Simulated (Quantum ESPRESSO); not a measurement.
# GaAs: band edges against volume

How do the gap and the masses of GaAs follow its volume? The cell was relaxed beforehand at this level; its volume lies 4.9 % over that of the starting entry.

Calculated with Quantum ESPRESSO 7.5; DFT PBE, scalar-relativistic, plane waves, PseudoDojo norm-conserving pseudopotentials, table sr-pbe-0.4.1-standard.

### 1. The structure

The structure is cubic, space group F-43m (No. 216). Conventional cell: a = 5.745 Å, b = 5.745 Å, c = 5.745 Å, α = 90.00°, β = 90.00°, γ = 90.00°. Nearest to Ga lie 4 As at 2.49 Å. As has 4 Ga at 2.49 Å nearest. Farther neighbours are not listed.

### 2. Ground state

The ground state of the cell from which the strained cells are made.

scf.in reads:

```
&control
   calculation = 'scf'
   prefix = 'x'
   outdir = './tmp'
   pseudo_dir = './pseudo'
   tprnfor = .true.
   tstress = .true.
/
&system
   ibrav = 0
   nat = 2
   ntyp = 2
   ecutwfc = 84.0
   occupations = 'fixed'
   nbnd = 16
/
&electrons
   conv_thr = 1.0d-12
   mixing_beta = 0.7
   electron_maxstep = 100
/
ATOMIC_SPECIES
 Ga     69.7230  Ga.upf
 As     74.9216  As.upf
CELL_PARAMETERS angstrom
     0.000000000    2.872656136    2.872656136
     2.872656136    0.000000000    2.872656136
     2.872656136    2.872656136    0.000000000
ATOMIC_POSITIONS crystal
 Ga     0.000000000   0.000000000   0.000000000
 As     0.750000000   0.750000000   0.750000000
K_POINTS automatic
 8 8 8 0 0 0
```

Run with:

```bash
OMP_NUM_THREADS=1 mpirun -n 4 pw.x -nk 4 -in scf.in > scf.out
```

Log:

```text
Program PWSCF v.7.5

     This program is part of the open-source Quantum ESPRESSO suite
     for quantum simulation of materials; please cite
         "P. Giannozzi et al., J. Phys.:Condens. Matter 21 395502 (2009);
         "P. Giannozzi et al., J. Phys.:Condens. Matter 29 465901 (2017);
         "P. Giannozzi et al., J. Chem. Phys. 152 154105 (2020);
     in publications or presentations arising from this work. More details at

     Message from routine setup:
[...]
Total force =     0.000000     Total SCF correction =     0.000000

     Computing stress (Cartesian axis) and pressure

          total   stress  (Ry/bohr**3)                   (kbar)     P=        0.55
   0.00000372   0.00000000  -0.00000000            0.55        0.00       -0.00
  -0.00000000   0.00000372  -0.00000000           -0.00        0.55       -0.00
  -0.00000000  -0.00000000   0.00000372           -0.00       -0.00        0.55

     Writing all to output data dir ./tmp/x.save/ :
     XML data file, charge density, pseudopotentials, collected wavefunctions

   JOB DONE.
[key lines of the parts left out:]
!    total energy              =    -365.13066231 Ry
convergence has been achieved in  11 iterations
```

Wall time 11 s (4 MPI ranks of Intel Xeon at 2.70GHz, shared host); peak memory 0.09 GiB.

This step gave:

- free energy: -4967.8557 eV
- energy per atom: -2483.9279 eV
- volume per atom: 23.71 Å³
- pressure: 0.05500 GPa
- gap on the ground-state mesh: 0.1594 eV

The run ends at a pressure of 0.06 GPa.

### 3. Cell, V/V0 = 1

The unstrained member of the series.

Changes to scf.in since step 2:

```diff
@@ -13,7 +13,8 @@
    ecutwfc = 84.0
-   occupations = 'fixed'
-   nbnd = 16
+   occupations = 'smearing'
+   smearing = 'gaussian'
+   degauss = 0.001
 /
 &electrons
-   conv_thr = 1.0d-12
+   conv_thr = 1.0d-10
    mixing_beta = 0.7
```

Log:

```text
[banner, memory and clock lines left out]
Program PWSCF v.7.5

     Message from routine setup:
     using ibrav=0 with symmetry is DISCOURAGED, use correct ibrav instead

     G-vector sticks info

     bravais-lattice index     =            0
     lattice parameter (alat)  =       7.6771  a.u.
     unit-cell volume          =     319.9466 (a.u.)^3
     number of atoms/cell      =            2
     number of atomic types    =            2
[...]
Total force =     0.000000     Total SCF correction =     0.000000

     Computing stress (Cartesian axis) and pressure

          total   stress  (Ry/bohr**3)                   (kbar)     P=        0.55
   0.00000372   0.00000000   0.00000000            0.55        0.00        0.00
   0.00000000   0.00000372   0.00000000            0.00        0.55        0.00
   0.00000000   0.00000000   0.00000372            0.00        0.00        0.55

     XML data file, charge density, pseudopotentials, collected wavefunctions
[key lines of the parts left out:]
!    total energy              =    -365.13066231 Ry
the Fermi energy is     8.2143 ev
convergence has been achieved in   9 iterations
```

Elapsed: 11 s, on 4 MPI ranks; peak memory 0.09 GiB; 41 s of CPU time.

The pressure is 0.06 GPa.

The run ends at a pressure of 0.06 GPa.

### 4. Band edges, V/V0 = 1

The curvature is taken from levels at small steps around each extremum, in 13 directions and at two step lengths.

bands.in reads:

```
&control
  verbosity = 'high'
   calculation = 'bands'
   prefix = 'x'
   outdir = './tmp'
   pseudo_dir = './pseudo'
/
&system
  nbnd = 22
   ibrav = 0
   nat = 2
   ntyp = 2
   ecutwfc = 84.0
   occupations = 'smearing'
   smearing = 'gaussian'
   degauss = 0.001
/
&electrons
  diago_full_acc = .true.
  diago_thr_init = 1.0d-9
   conv_thr = 1.0d-10
   mixing_beta = 0.7
   electron_maxstep = 100
/
ATOMIC_SPECIES
 Ga     69.7230  Ga.upf
 As     74.9216  As.upf
CELL_PARAMETERS angstrom
     0.000000000    2.872656136    2.872656136
     2.872656136    0.000000000    2.872656136
     2.872656136    2.872656136    0.000000000
ATOMIC_POSITIONS crystal
 Ga     0.000000000   0.000000000   0.000000000
 As     0.750000000   0.750000000   0.750000000
K_POINTS crystal
 159
   0.000000000  0.000000000  0.000000000 1
   0.000000000  0.003657579  0.003657579 1
   0.003657579  0.000000000  0.003657579 1
   0.003657579  0.003657579  0.000000000 1
   0.002586299  0.002586299  0.005172598 1
  -0.002586299  0.002586299  0.000000000 1
   0.002586299  0.005172598  0.002586299 1
  -0.002586299  0.000000000  0.002586299 1
      [... 151 more points cut here ...]
```

Run with:

```bash
OMP_NUM_THREADS=1 mpirun -n 4 pw.x -nk 4 -in bands.in > bands.out
```

Log:

```text
[banner, memory and clock lines left out]
Program PWSCF v.7.5

     Atomic positions and unit cell read from directory:
     ./tmp/x.save/

     Message from routine setup:
     using ibrav=0 with symmetry is DISCOURAGED, use correct ibrav instead

     G-vector sticks info

     bravais-lattice index     =            0
     lattice parameter (alat)  =       7.6771  a.u.
     unit-cell volume          =     319.9466 (a.u.)^3
     number of atoms/cell      =            2
     number of atomic types    =            2
     number of electrons       =        28.00
[...]
k = 0.0000 0.0052-0.0000 (  4119 PWs)   bands (ev):

[...]
11.8608  11.8608  15.5883  18.1714  18.1762  19.5986

          k = 0.0000 0.0000 0.0052 (  4119 PWs)   bands (ev):

[...]
11.8608  11.8608  15.5883  18.1714  18.1762  19.5986

     [... levels at further points cut ...]
          k = 0.0112-0.0112-0.0112 (  4171 PWs)   bands (ev):

   -27.0231 -27.0231 -27.0231 -27.0156 -27.0156  -6.6024  -6.6021  -6.6021
    -6.5362  -6.5362  -4.2571   7.9543   8.1277   8.1277   8.4574  11.8625
    11.8659  11.8659  15.6047  18.1467  18.1467  19.5799

     XML data file, pseudopotentials, collected wavefunctions
```

Elapsed: 31 s, on 4 MPI ranks; peak memory 0.08 GiB.

Principal masses from central differences at 0.008 and 0.03 1/Å; none where several bands meet, where no mass tensor could be fitted or where the gap at the point is too small for a parabola; 0.04 and 0.08 1/Å away from Γ, extrapolated to zero step, since the plane-wave count jumps with k. Band extrema:

| band | point | k1 | k2 | k3 | valleys in the zone | degeneracy | E - E_VBM (eV) | direct gap there (eV) | m1 (m_e) | m2 (m_e) | m3 (m_e) | DOS mass of one valley (m_e) | conductivity mass (m_e) | non-parabolicity (1/eV) |
| --- | --- | --- | --- | --- | --- | --- | --- | --- | --- | --- | --- | --- | --- | --- |
| conduction | Γ | 0 | 0 | 0 | 1 | 1 | 0.1594 | 0.1594 | 0.0111 | 0.0111 | 0.0111 | 0.0111 | 0.0111 | 5 |
| conduction | L | 0 | 0 | -0.5 | 4 | 1 | 0.8724 | 1.941 | 0.0997 | 0.0997 | 1.69 | 0.256 | 0.145 | 0.37 |
| valence | Γ | 0 | 0 | 0 | 1 | 3 | 0 | 0.1594 | - | - | - | - | - | - |

The gap is 0.159 eV. Spin–orbit coupling, left out, would remix the top valence bands.

### 5. Cell, V/V0 = 0.98

The volume is imposed; shape and ions relax where symmetry leaves them free.

The cell differs from the one that the last finished run ended in (a 4.063 → 4.035 Å, b 4.063 → 4.035 Å, c 4.063 → 4.035 Å).

Changes to scf.in since step 3:

```diff
@@ -26,5 +26,5 @@
 CELL_PARAMETERS angstrom
-     0.000000000    2.872656136    2.872656136
-     2.872656136    0.000000000    2.872656136
-     2.872656136    2.872656136    0.000000000
+     0.000000000    2.853375984    2.853375984
+     2.853375984    0.000000000    2.853375984
+     2.853375984    2.853375984    0.000000000
 ATOMIC_POSITIONS crystal
```

Run with:

```bash
OMP_NUM_THREADS=1 mpirun -n 4 pw.x -nk 4 -in scf.in > scf.out
```

Log:

```text
[banner, memory and clock lines left out]
Program PWSCF v.7.5

     Message from routine setup:
     using ibrav=0 with symmetry is DISCOURAGED, use correct ibrav instead

     G-vector sticks info

     bravais-lattice index     =            0
     lattice parameter (alat)  =       7.6256  a.u.
     unit-cell volume          =     313.5477 (a.u.)^3
     number of atoms/cell      =            2
     number of atomic types    =            2
[...]
Total force =     0.000000     Total SCF correction =     0.000000

     Computing stress (Cartesian axis) and pressure

          total   stress  (Ry/bohr**3)                   (kbar)     P=       13.58
   0.00009232   0.00000000   0.00000000           13.58        0.00        0.00
   0.00000000   0.00009232  -0.00000000            0.00       13.58       -0.00
   0.00000000   0.00000000   0.00009232            0.00        0.00       13.58

     XML data file, charge density, pseudopotentials, collected wavefunctions
[key lines of the parts left out:]
!    total energy              =    -365.13035673 Ry
the Fermi energy is     8.5651 ev
convergence has been achieved in   9 iterations
```

Wall time 9.8 s (4 MPI ranks); peak memory 0.15 GiB; 38 s of CPU time.

The pressure is 1.36 GPa.

The run ends at a pressure of 1.36 GPa.

### 6. Band edges, V/V0 = 0.98

bands.in reads:

```
&control
  verbosity = 'high'
   calculation = 'bands'
   prefix = 'x'
   outdir = './tmp'
   pseudo_dir = './pseudo'
/
&system
  nbnd = 22
   ibrav = 0
   nat = 2
   ntyp = 2
   ecutwfc = 84.0
   occupations = 'smearing'
   smearing = 'gaussian'
   degauss = 0.001
/
&electrons
  diago_full_acc = .true.
  diago_thr_init = 1.0d-9
   conv_thr = 1.0d-10
   mixing_beta = 0.7
   electron_maxstep = 100
/
ATOMIC_SPECIES
 Ga     69.7230  Ga.upf
 As     74.9216  As.upf
CELL_PARAMETERS angstrom
     0.000000000    2.853375984    2.853375984
     2.853375984    0.000000000    2.853375984
     2.853375984    2.853375984    0.000000000
ATOMIC_POSITIONS crystal
 Ga     0.000000000   0.000000000   0.000000000
 As     0.750000000   0.750000000   0.750000000
K_POINTS crystal
 106
   0.000000000  0.000000000  0.000000000 1
   0.000000000  0.003633031  0.003633031 1
   0.003633031  0.000000000  0.003633031 1
   0.003633031  0.003633031  0.000000000 1
   0.002568941  0.002568941  0.005137882 1
  -0.002568941  0.002568941  0.000000000 1
   0.002568941  0.005137882  0.002568941 1
  -0.002568941  0.000000000  0.002568941 1
      [... 98 more points cut here ...]
```

Run with:

```bash
OMP_NUM_THREADS=1 mpirun -n 4 pw.x -nk 4 -in bands.in > bands.out
```

Log:

```text
[banner, memory and clock lines left out]
Program PWSCF v.7.5

     Atomic positions and unit cell read from directory:
     ./tmp/x.save/

     Message from routine setup:
     using ibrav=0 with symmetry is DISCOURAGED, use correct ibrav instead

     G-vector sticks info

     bravais-lattice index     =            0
     lattice parameter (alat)  =       7.6256  a.u.
     unit-cell volume          =     313.5477 (a.u.)^3
     number of atoms/cell      =            2
     number of atomic types    =            2
     number of electrons       =        28.00
[...]
k = 0.0000 0.0051-0.0000 (  4015 PWs)   bands (ev):

[...]
12.1439  12.1439  15.9269  18.4985  18.5033  19.9243

          k = 0.0000 0.0000 0.0051 (  4015 PWs)   bands (ev):

[...]
12.1439  12.1439  15.9269  18.4985  18.5033  19.9243

     [... levels at further points cut ...]
          k = 0.0111-0.0111-0.0111 (  4033 PWs)   bands (ev):

   -26.7703 -26.7703 -26.7703 -26.7620 -26.7620  -6.3580  -6.3577  -6.3577
    -6.2872  -6.2872  -4.1189   8.2681   8.4036   8.4036   8.8429  12.1459
    12.1492  12.1492  15.9433  18.4732  18.4732  19.9057

     XML data file, pseudopotentials, collected wavefunctions
```

Elapsed: 21 s, on 4 MPI ranks; peak memory 0.15 GiB.

Principal masses from central differences at 0.008 and 0.03 1/Å; none where several bands meet, where no mass tensor could be fitted or where the gap at the point is too small for a parabola; 0.04 and 0.08 1/Å away from Γ, extrapolated to zero step, since the plane-wave count jumps with k. Band extrema:

| band | point | k1 | k2 | k3 | valleys in the zone | degeneracy | E - E_VBM (eV) | direct gap there (eV) | m1 (m_e) | m2 (m_e) | m3 (m_e) | DOS mass of one valley (m_e) | conductivity mass (m_e) | non-parabolicity (1/eV) |
| --- | --- | --- | --- | --- | --- | --- | --- | --- | --- | --- | --- | --- | --- | --- |
| conduction | Γ | 0 | 0 | 0 | 1 | 1 | 0.3071 | 0.3071 | 0.0191 | 0.0191 | 0.0191 | 0.0191 | 0.0191 | 3 |
| valence | Γ | 0 | 0 | 0 | 1 | 3 | 0 | 0.3071 | - | - | - | - | - | - |

The gap is 0.307 eV, +148 meV against the first member of the series.

### 7. Cell, V/V0 = 1.02

The cell differs from the one that the last finished run ended in (a 4.035 → 4.089 Å, b 4.035 → 4.089 Å, c 4.035 → 4.089 Å).

Changes to scf.in since step 5:

```diff
@@ -26,5 +26,5 @@
 CELL_PARAMETERS angstrom
-     0.000000000    2.853375984    2.853375984
-     2.853375984    0.000000000    2.853375984
-     2.853375984    2.853375984    0.000000000
+     0.000000000    2.891680903    2.891680903
+     2.891680903    0.000000000    2.891680903
+     2.891680903    2.891680903    0.000000000
 ATOMIC_POSITIONS crystal
```

Run with:

```bash
OMP_NUM_THREADS=1 mpirun -n 4 pw.x -nk 4 -in scf.in > scf.out
```

Log:

```text
[banner, memory and clock lines left out]
Program PWSCF v.7.5

     Message from routine setup:
     using ibrav=0 with symmetry is DISCOURAGED, use correct ibrav instead

     G-vector sticks info

     bravais-lattice index     =            0
     lattice parameter (alat)  =       7.7279  a.u.
     unit-cell volume          =     326.3456 (a.u.)^3
     number of atoms/cell      =            2
     number of atomic types    =            2
[...]
Total force =     0.000000     Total SCF correction =     0.000000

     Computing stress (Cartesian axis) and pressure

          total   stress  (Ry/bohr**3)                   (kbar)     P=      -10.80
  -0.00007342  -0.00000000  -0.00000000          -10.80       -0.00       -0.00
  -0.00000000  -0.00007342  -0.00000000           -0.00      -10.80       -0.00
  -0.00000000  -0.00000000  -0.00007342           -0.00       -0.00      -10.80

     XML data file, charge density, pseudopotentials, collected wavefunctions
[key lines of the parts left out:]
!    total energy              =    -365.13043288 Ry
the Fermi energy is     7.8791 ev
convergence has been achieved in   9 iterations
```

Run time: 11 s. Hardware: 4 MPI ranks; peak memory 0.16 GiB; 41 s of CPU time.

The pressure is -1.08 GPa.

The run ends at a pressure of -1.08 GPa.

### 8. Band edges, V/V0 = 1.02

bands.in reads:

```
&control
  verbosity = 'high'
   calculation = 'bands'
   prefix = 'x'
   outdir = './tmp'
   pseudo_dir = './pseudo'
/
&system
  nbnd = 22
   ibrav = 0
   nat = 2
   ntyp = 2
   ecutwfc = 84.0
   occupations = 'smearing'
   smearing = 'gaussian'
   degauss = 0.001
/
&electrons
  diago_full_acc = .true.
  diago_thr_init = 1.0d-9
   conv_thr = 1.0d-10
   mixing_beta = 0.7
   electron_maxstep = 100
/
ATOMIC_SPECIES
 Ga     69.7230  Ga.upf
 As     74.9216  As.upf
CELL_PARAMETERS angstrom
     0.000000000    2.891680903    2.891680903
     2.891680903    0.000000000    2.891680903
     2.891680903    2.891680903    0.000000000
ATOMIC_POSITIONS crystal
 Ga     0.000000000   0.000000000   0.000000000
 As     0.750000000   0.750000000   0.750000000
K_POINTS crystal
 106
   0.000000000  0.000000000  0.000000000 1
   0.000000000  0.003681802  0.003681802 1
   0.003681802  0.000000000  0.003681802 1
   0.003681802  0.003681802  0.000000000 1
   0.002603427  0.002603427  0.005206855 1
  -0.002603427  0.002603427  0.000000000 1
   0.002603427  0.005206855  0.002603427 1
  -0.002603427  0.000000000  0.002603427 1
      [... 98 more points cut here ...]
```

Run with:

```bash
OMP_NUM_THREADS=1 mpirun -n 4 pw.x -nk 4 -in bands.in > bands.out
```

Log:

```text
[banner, memory and clock lines left out]
Program PWSCF v.7.5

     Atomic positions and unit cell read from directory:
     ./tmp/x.save/

     Message from routine setup:
     using ibrav=0 with symmetry is DISCOURAGED, use correct ibrav instead

     G-vector sticks info

     bravais-lattice index     =            0
     lattice parameter (alat)  =       7.7279  a.u.
     unit-cell volume          =     326.3456 (a.u.)^3
     number of atoms/cell      =            2
     number of atomic types    =            2
     number of electrons       =        28.00
[...]
k =-0.0000 0.0052 0.0000 (  4279 PWs)   bands (ev):

[...]
11.5883  11.5883  15.2625  17.8567  17.8613  19.2843

          k =-0.0000-0.0000 0.0052 (  4279 PWs)   bands (ev):

[...]
11.5883  11.5883  15.2625  17.8567  17.8613  19.2843

     [... levels at further points cut ...]
          k = 0.0113-0.0113-0.0113 (  4279 PWs)   bands (ev):

   -27.2673 -27.2673 -27.2673 -27.2605 -27.2605  -6.8376  -6.8373  -6.8373
    -6.7757  -6.7757  -4.3907   7.6355   7.8629   7.8629   8.1045  11.5898
    11.5934  11.5934  15.2789  17.8324  17.8324  19.2657

     XML data file, pseudopotentials, collected wavefunctions
```

The job ended after 25 s (4 MPI ranks; peak memory 0.16 GiB; 99 s of CPU time).

Principal masses from central differences at 0.008 and 0.03 1/Å; none where several bands meet, where no mass tensor could be fitted or where the gap at the point is too small for a parabola; 0.04 and 0.08 1/Å away from Γ, extrapolated to zero step, since the plane-wave count jumps with k. Band extrema:

| band | point | k1 | k2 | k3 | valleys in the zone | degeneracy | E - E_VBM (eV) | direct gap there (eV) | m1 (m_e) | m2 (m_e) | m3 (m_e) | DOS mass of one valley (m_e) | conductivity mass (m_e) | non-parabolicity (1/eV) |
| --- | --- | --- | --- | --- | --- | --- | --- | --- | --- | --- | --- | --- | --- | --- |
| conduction | Γ | 0 | 0 | 0 | 1 | 1 | 0.0172 | 0.0172 | - | - | - | - | - | - |
| valence | Γ | 0 | 0 | 0 | 1 | 3 | 0 | 0.0172 | - | - | - | - | - | - |

The gap is 0.017 eV, -142 meV against the first member of the series.

### 9. Cell, V/V0 = 0.96

The cell differs from the one that the last finished run ended in (a 4.089 → 4.008 Å, b 4.089 → 4.008 Å, c 4.089 → 4.008 Å).

Changes to scf.in since step 7:

```diff
@@ -26,5 +26,5 @@
 CELL_PARAMETERS angstrom
-     0.000000000    2.891680903    2.891680903
-     2.891680903    0.000000000    2.891680903
-     2.891680903    2.891680903    0.000000000
+     0.000000000    2.833831699    2.833831699
+     2.833831699    0.000000000    2.833831699
+     2.833831699    2.833831699    0.000000000
 ATOMIC_POSITIONS crystal
```

Run with:

```bash
OMP_NUM_THREADS=1 mpirun -n 4 pw.x -nk 4 -in scf.in > scf.out
```

Log:

```text
[banner, memory and clock lines left out]
Program PWSCF v.7.5

     Message from routine setup:
     using ibrav=0 with symmetry is DISCOURAGED, use correct ibrav instead

     G-vector sticks info

     bravais-lattice index     =            0
     lattice parameter (alat)  =       7.5733  a.u.
     unit-cell volume          =     307.1488 (a.u.)^3
     number of atoms/cell      =            2
     number of atomic types    =            2
[...]
Total force =     0.000000     Total SCF correction =     0.000000

     Computing stress (Cartesian axis) and pressure

          total   stress  (Ry/bohr**3)                   (kbar)     P=       28.19
   0.00019162  -0.00000000  -0.00000000           28.19       -0.00       -0.00
  -0.00000000   0.00019162   0.00000000           -0.00       28.19        0.00
  -0.00000000   0.00000000   0.00019162           -0.00        0.00       28.19

     XML data file, charge density, pseudopotentials, collected wavefunctions
[key lines of the parts left out:]
!    total energy              =    -365.12945060 Ry
the Fermi energy is     8.9752 ev
convergence has been achieved in   9 iterations
```

Run time: 12 s. Hardware: 4 MPI ranks; peak memory 0.16 GiB; 47 s of CPU time.

The pressure is 2.82 GPa.

The run ends at a pressure of 2.82 GPa.

(Continued in part 2 of 3.)

[Launcher and loader lines and one remark on files are left out of these logs.]

[Logs are printed without paths, hosts, clocks, repeated set-up lines and the standing remarks that a program may print on its own settings, such as how far it seeks lower states.]

[Hosts, paths, dates, database ids (printed as entryN), source tags and the programs' standing remarks are cut or masked in the printed files.]
